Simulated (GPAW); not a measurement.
# How the form of the self-energy moves the gap of SnO (Romarchite)

Wanted: the gap of SnO (Romarchite) under several approximations, with cost.

Main program and level: GPAW 26.7.0; LDA and many-body steps on it, plane waves.

**1. The structure**

Symmetry: P4/nmm, No. 129, tetragonal system. Conventional cell: a = 3.799 Å, b = 3.799 Å, c = 4.841 Å, α = 90.00°, β = 90.00°, γ = 90.00°. Sn has 4 O at 2.22 Å nearest. Nearest to O lie 4 Sn at 2.22 Å. Farther neighbours and most contacts between anions are not listed.

Coordinates:

```
Sn O
1.0
     3.79860    0.00000    0.00000
     0.00000    3.79860    0.00000
     0.00000    0.00000    4.84080
Sn O
2 2
Direct
  0.50000 0.00000 0.23690
  0.00000 0.50000 0.76310
  0.00000 0.00000 0.00000
  0.50000 0.50000 0.00000
```

The cell and positions come from the Crystallography Open Database and are kept as given unless a step says otherwise.

**2. Empty states on the mesh, 4×4×4 mesh, 231 bands**

This step: GPAW 26.7.0; DFT, LDA, plane waves, PAW.

The sums over transitions need many empty states on a uniform mesh; this step solves for them.

run.py

```python
import json
import numpy as np
from gpaw.mpi import world
from gpaw import GPAW

calc = GPAW('gs.gpw').fixed_density(kpts={'size': (4, 4, 4), 'gamma': True},
    parallel={'domain': 1, 'band': 1},
    txt='nscf.txt')
calc.diagonalize_full_hamiltonian(nbands=231)
calc.write('full.gpw', mode='all')
res = {}
kpts = calc.get_ibz_k_points()
res['kpts'] = kpts
res['eigenvalues'] = [calc.get_eigenvalues(kpt=k) for k in range(len(kpts))]
res['n_electrons'] = calc.get_number_of_electrons()

if world.rank == 0:
    with open('result.json', 'w') as f:
        json.dump(res, f, default=lambda x: x.tolist())
```

Command:

```console
$ mpirun -n 4 gpaw python run.py
```

Numbers of over 12 decimals in the logs are rounded to 6 here.

The program printed:

```text
Diagonalizing LCAO Hamiltonian
Converting LCAO to pw mode
convergence criteria:
- Maximum integral of absolute [eigenst]ate change: 4e-08 eV^2 / valence electron
maximum number of iterations: 100

SCF iterations
|iter     |     time |      energy | eigst |  dens |
|iter:   1|  |             | +0.87 |       |
|iter:   2|  |             | -0.75 |       |
|iter:   3|  |             | -2.10 |       |
|iter:   4|  |             | -3.45 |       |
|iter:   5|  |             | -4.58 |       |
|iter:   6|  |             | -5.79 |       |
|iter:   7|  |             | -6.93 |       |
|iter:   8|  |             | -7.64c|       |
SCF steps: 8
  __  _  _
 | _ |_)|_||  |
 |__||  | ||/\| - 26.7.0

Input parameters:
  mode=PW(ecut=600.0),
  convergence={'density': 1e-06, 'bands': -3},
  gpts=array([24, 24, 28]),
  kpts=MonkhorstPack(size=(4, 4, 4), gamma=True),
  maxiter=100,
  nbands=28,
  occupations=Occupations(name='fermi-dirac', width=0.001, fixmagmom=False),
  parallel={'domain': 1, 'band': 1},
  xc=XC(name='LDA')
Matrix size: 2348x2348
# Writing to full.gpw (mode='all')
  [... matrices ...]

timing:  # [seconds]
  Total: 92.124  # ━━━━━━━━━━━━━━━━━━━━━━━━━━━━━━━━━━━━━━━━━━━━━━━━━━━━━━━━━━
```

Wall time 1.8 min (4 MPI ranks of Intel Xeon Platinum 8259CL at 2.50GHz (Skylake/Cascade Lake), shared host); peak memory 2.6 GiB; 7.2 min of CPU time.

This step gave:

| Property | Result |
| --- | --- |
| gap | 0.1472 eV |
| k of the valence top | 0, 0, 0 |
| k of the conduction bottom | 0.5, 0.5, 0 |
| least direct gap | 1.990 eV |
| k points computed | 18 |
| lowest point of the top converged band, above the valence top | 108.8409 eV |

On this mesh the gap is 0.147 eV.

**3. G0W0, Godby-Needs plasmon pole**

G0W0 replaces the xc potential by the self-energy, built once from these orbitals. Only a window of levels is corrected, while the sums run over the empty bands that the input names.

This step: G0W0 with a vertex from the rALDA kernel on LDA, plane waves, PAW.

run.py

```python
import json
import numpy as np
from gpaw.mpi import world
from gpaw.response.g0w0 import G0W0

gw = G0W0('full.gpw',
    filename='gw',
    kpts=[0, 15],
    bands=(18, 22),
    ecut=125,
    nbands=221,
    integrate_gamma='WS',
    ppa=True,
    xc='rALDA',
    fxc_mode=None,
    fxc_modes=['GWP', 'GWS', 'GWG'],
    do_GW_too=True)
gw.calculate()
res = {mode: {k: v for k, v in r.items() if k != 'sigma_eskwn'}
       for mode, r in gw.all_results.items()}

if world.rank == 0:
    with open('result.json', 'w') as f:
        json.dump(res, f, default=lambda x: x.tolist())
```

Command:

```console
$ mpirun -n 4 gpaw python run.py
```

The program printed:

```text
Using integrator: PointIntegrator
FrequencyGridDescriptor(from 0.000+0.000j to 0.000+27.211j eV, 2 points)
Nonperiodic BCs:  [False False False]
Using integrator: PointIntegrator
FrequencyGridDescriptor(from 0.000+0.000j to 0.000+27.211j eV, 2 points)
Nonperiodic BCs:  [False False False]
  ___  _ _ _
 |   || | | |
 | | || | | |
 |__ ||_____|
 |___|

BZ k-points: Symmetries present (total): 8

  [... matrices ...]
64 k-points: 4 x 4 x 4 Monkhorst-Pack grid + [1/8,1/8,1/8]
18 k-points in the irreducible part of the Brillouin zone
       k-points in crystal coordinates                weights
   0:     0.00000000    0.00000000    0.00000000          1/64
   1:     0.00000000    0.00000000    0.25000000          2/64
   2:     0.00000000    0.00000000    0.50000000          1/64
   3:     0.25000000    0.00000000    0.00000000          4/64
   4:     0.25000000    0.00000000    0.25000000          8/64
   5:     0.25000000    0.00000000    0.50000000          4/64
   6:     0.25000000    0.25000000    0.00000000          4/64
   7:     0.25000000    0.25000000    0.25000000          8/64
   8:     0.25000000    0.25000000    0.50000000          4/64
   9:     0.50000000    0.00000000    0.00000000          2/64
          ...
  17:     0.50000000    0.50000000    0.50000000          1/64

Distributing spins, k-points and bands (1 x 2 x 4) over 4 processes
Number of blocks: 1

Quasi particle states:
k-points (IBZ indices): [0, 15]
Band range: (18, 22)
  [... matrices ...]
Computational parameters:
Plane wave cut-off: 125 eV
Number of bands: 221
Coulomb cutoff: None
Broadening: 0.1 eV

fxc modes: GW, GWG, GWP, GWS
Kernel: rALDA
Using Godby-Needs plasmon-pole approximation:
  Fitting energy: i*E0, E0 = 1.000 Hartree
Summing all q:

Calculating screened Coulomb potential
No Coulomb truncation
FrequencyGridDescriptor(from 0.000+0.000j to 0.000+27.211j eV, 2 points)
Removing empty qpoint cache files...

Calculating chi0 body with:
    Ground state adapter containing:
    Number of spins: 1
    Number of kpoints: 64
    Number of irreducible kpoints: 18
    Number of completely occupied states: 20
    Number of partially occupied states: 20
    Occupied states memory: 4.921875 M / cpu

    Linear response parametrization:
    q_c: [0.0, 0.0, 0.0]
    Number of frequency points: 2
    Planewave cutoff: 125.0
    Number of bands: 221
    Number of planewaves: 229
    Broadening (eta): 1e-06
    comm.size: 4
    kncomm.size: 4
    blockcomm.size: 1

    Memory estimate of potentially large arrays:
        chi0_wGG: 1.600372 M / cpu
Integrating chi0 body.

Symmetries of q_c:
    Direct symmetries (Uq -> q): 8
    Indirect symmetries (TUq -> q): 8
In total 16 allowed symmetries.

  [... matrices ...]
18 groups of equivalent kpoints. 71.875% reduction.

Integral kind: response function
Integrating chi0 head and wings.

Symmetries of q_c:
    Direct symmetries (Uq -> q): 8
    Indirect symmetries (TUq -> q): 8
In total 16 allowed symmetries.

  [... matrices ...]
18 groups of equivalent kpoints. 71.875% reduction.

Integral kind: response function wings
Calculating rALDA kernel at 125.0 eV cutoff
q point 0 complete
q point 1 complete
q point 2 complete
q point 3 complete
q point 4 complete
q point 5 complete
[...]
q point 12 complete
q point 13 complete
q point 14 complete
[... the further q-points ...]

Results:
f:      Occupation numbers
eps:     KS-eigenvalues [eV]
vxc:     KS vxc [eV]
exx:     Exact exchange [eV]
sigma:   Self-energies [eV]
dsigma:  Self-energy derivatives
Z:       Renormalization factors
qp:      QP-energies [eV]

k-point 0 (0): (0.000, 0.000, 0.000)                GWP
band       f     eps     vxc     exx   sigma  dsigma       Z      qp
                                                                  GWP
  18   1.000   3.244 -20.965 -25.856   5.013  -0.394   0.717   3.331
  19   1.000   6.426 -18.344 -18.796   0.797  -0.288   0.776   6.693
  20   0.000   8.505 -15.388 -10.511  -3.957  -0.248   0.802   9.242
  21   0.000  10.643 -13.523  -8.378  -4.423  -0.248   0.801  11.222
                                                                  GWS
  18   1.000   3.244 -20.965 -25.856   4.783  -0.329   0.752   3.162
  19   1.000   6.426 -18.344 -18.796   1.164  -0.248   0.801   6.996
[...]
GWG
[...]
GW
[...]
k-point 1 (15): (0.500, 0.500, 0.000)                GWP
band       f     eps     vxc     exx   sigma  dsigma       Z      qp
                                                                  GWP
[...]
GWS
[...]
GWG
[...]
GW
[...]
19   1.000   4.583 -15.619 -17.511   1.583  -0.267   0.789   4.340
  20   0.000   6.573 -11.698  -8.008  -3.229  -0.226   0.816   6.949
  21   0.000   6.573 -11.698  -8.008  -3.229  -0.226   0.816   6.949
```

It took 35 min on 4 MPI ranks; peak memory 5.5 GiB.

Numbers from this step:

```
gap with the vertex in the polarisability    : 0.1459 eV
gap with the vertex in the self-energy       : 0.4212 eV
gap with the vertex in both                  : 0.3690 eV
G0W0 gap on the points computed              : 0.2255 eV
least direct G0W0 gap on the computed points : 2.609 eV
Z at the valence top                         : 0.7869
Z at the conduction bottom                   : 0.8157
starting gap on the mesh                     : 0.1472 eV
k of the valence top                         : 0, 0, 0
k of the conduction bottom                   : 0.5, 0.5, 0
```

The gap on the mesh goes from 0.15 eV to 0.23 eV, a correction of +0.08 eV.

**4. G0W0 with rALDA vertex**

Changes to run.py since step 3:

```diff
@@ -9,4 +9,4 @@
     bands=(18, 22),
-    ecut=125,
-    nbands=221,
+    ecut=75,
+    nbands=103,
     integrate_gamma='WS',
@@ -14,5 +14,3 @@
     xc='rALDA',
-    fxc_mode=None,
-    fxc_modes=['GWP', 'GWS', 'GWG'],
-    do_GW_too=True)
+    fxc_mode='GWG')
 gw.calculate()
```

Command:

```console
$ mpirun -n 4 gpaw python run.py
```

The program printed:

```text
Using integrator: PointIntegrator
FrequencyGridDescriptor(from 0.000+0.000j to 0.000+27.211j eV, 2 points)
Nonperiodic BCs:  [False False False]
Using integrator: PointIntegrator
FrequencyGridDescriptor(from 0.000+0.000j to 0.000+27.211j eV, 2 points)
Nonperiodic BCs:  [False False False]
  ___  _ _ _
 |   || | | |
 | | || | | |
 |__ ||_____|
 |___|

BZ k-points: Symmetries present (total): 8

  [... matrices ...]
64 k-points: 4 x 4 x 4 Monkhorst-Pack grid + [1/8,1/8,1/8]
18 k-points in the irreducible part of the Brillouin zone
       k-points in crystal coordinates                weights
   0:     0.00000000    0.00000000    0.00000000          1/64
   1:     0.00000000    0.00000000    0.25000000          2/64
   2:     0.00000000    0.00000000    0.50000000          1/64
[...]
9:     0.50000000    0.00000000    0.00000000          2/64
          ...
  17:     0.50000000    0.50000000    0.50000000          1/64

Distributing spins, k-points and bands (1 x 2 x 4) over 4 processes
Number of blocks: 1

Quasi particle states:
k-points (IBZ indices): [0, 15]
Band range: (18, 22)
  [... matrices ...]
Computational parameters:
Plane wave cut-off: 75 eV
Number of bands: 103
Coulomb cutoff: None
Broadening: 0.1 eV

fxc modes: GWG
Kernel: rALDA
Using Godby-Needs plasmon-pole approximation:
  Fitting energy: i*E0, E0 = 1.000 Hartree
Summing all q:

Calculating screened Coulomb potential
No Coulomb truncation
FrequencyGridDescriptor(from 0.000+0.000j to 0.000+27.211j eV, 2 points)
Removing empty qpoint cache files...

Calculating chi0 body with:
    Ground state adapter containing:
    Number of spins: 1
    Number of kpoints: 64
    Number of irreducible kpoints: 18
    Number of completely occupied states: 20
    Number of partially occupied states: 20
    Occupied states memory: 4.921875 M / cpu

    Linear response parametrization:
    q_c: [0.0, 0.0, 0.0]
    Number of frequency points: 2
    Planewave cutoff: 75.0
    Number of bands: 103
    Number of planewaves: 99
    Broadening (eta): 1e-06
    comm.size: 4
    kncomm.size: 4
    blockcomm.size: 1

    Memory estimate of potentially large arrays:
        chi0_wGG: 0.299103 M / cpu
Integrating chi0 body.

Symmetries of q_c:
    Direct symmetries (Uq -> q): 8
    Indirect symmetries (TUq -> q): 8
In total 16 allowed symmetries.

  [... matrices ...]
18 groups of equivalent kpoints. 71.875% reduction.

Integral kind: response function
Integrating chi0 head and wings.

Symmetries of q_c:
    Direct symmetries (Uq -> q): 8
    Indirect symmetries (TUq -> q): 8
In total 16 allowed symmetries.

  [... matrices ...]
18 groups of equivalent kpoints. 71.875% reduction.

Integral kind: response function wings
Calculating rALDA kernel at 75.0 eV cutoff
q point 0 complete
q point 1 complete
q point 2 complete
[...]
q point 14 complete
q point 15 complete
[... the further q-points ...]

Results:
f:      Occupation numbers
eps:     KS-eigenvalues [eV]
vxc:     KS vxc [eV]
exx:     Exact exchange [eV]
sigma:   Self-energies [eV]
dsigma:  Self-energy derivatives
Z:       Renormalization factors
qp:      QP-energies [eV]

k-point 0 (0): (0.000, 0.000, 0.000)                GWG
band       f     eps     vxc     exx   sigma  dsigma       Z      qp
                                                                  GWG
  18   1.000   3.244 -20.965 -25.856   5.198  -0.347   0.743   3.472
  19   1.000   6.426 -18.344 -18.796   1.372  -0.257   0.795   7.158
  20   0.000   8.505 -15.388 -10.511  -3.331  -0.217   0.822   9.775
[...]
k-point 1 (15): (0.500, 0.500, 0.000)                GWG
band       f     eps     vxc     exx   sigma  dsigma       Z      qp
                                                                  GWG
[...]
20   0.000   6.573 -11.698  -8.008  -2.695  -0.211   0.826   7.395
  21   0.000   6.573 -11.698  -8.008  -2.694  -0.211   0.826   7.395
```

The job ended after 8.6 min (4 MPI ranks; peak memory 3 GiB; 34 min of CPU time).

This step gave:

```yaml
quasiparticle_gap_on_the_points_computed: 0.2368 eV
least_direct_quasiparticle_gap_on_the_computed_points: 2.592 eV
z_at_the_valence_top: 0.7954
z_at_the_conduction_bottom: 0.8257
starting_gap_on_the_mesh: 0.1472 eV
k_of_the_valence_top: 0, 0, 0
k_of_the_conduction_bottom: 0.5, 0.5, 0
```

Against G0W0 in GPAW (4×4×4 mesh, 221 bands, screening to 125 eV, Godby-Needs plasmon pole), the gap moves by +0.011 eV.

**5. Side by side**

Times are wall times on 4 MPI ranks of Intel Xeon Platinum 8259CL at 2.50GHz (Skylake/Cascade Lake), shared host. The host was busy with other work, so they are no guide to cost.

```tsv
run	mesh	bands	screening cutoff (eV)	DFT gap (eV)	gap on the mesh (eV)	direct (eV)	time
G0W0, Godby-Needs plasmon pole	4×4×4	221	125	0.147	0.226	2.609	35 min
G0W0 with rALDA vertex	4×4×4	103	75	0.147	0.237	2.592	8.6 min
```

**6. Summary of results**

```
G0W0, Godby-Needs plasmon pole : 0.226 eV
G0W0 with rALDA vertex         : 0.237 eV
known limits                   : not at the basis limit; no spin-orbit coupling; coarse k mesh
```

G0W0 with rALDA vertex: +0.011 eV against G0W0, Godby-Needs plasmon pole, at other bands or cutoff, so not like for like. With the rALDA kernel as a vertex the gap is 0.15 eV (in the polarisability), 0.42 eV (in the self-energy) and 0.37 eV (in both), against 0.23 eV without. Bands and cutoff are finite, so the gap is not at the basis limit. The miss can reach some tenths of an eV and take either sign; the mesh is an error of its own. These stock PAW sets were not made for GW. In the G0W0 runs levels were corrected at 2 k points alone, so a gap called «on the mesh» is the least over those, and an edge elsewhere would be missed. The 4×4×4 mesh is coarse for this cell, which bears on the long-range parts of exchange and screening. The many-body steps are scalar-relativistic: spin-orbit coupling is not in them.

[Paths, hosts, dates, memory and timing lines, banners, echoed tables and standing remarks are left out of the program output.]

[Logs are printed without paths, hosts, clocks, repeated set-up lines and the standing remarks that a program may print on its own settings, such as how far it seeks lower states.]

[Runs of the session that timed out or met a known fault of the program may be left out.]

[Hosts, paths, dates, database ids (printed as entryN), source tags and the programs' standing remarks are cut or masked in the printed files.]
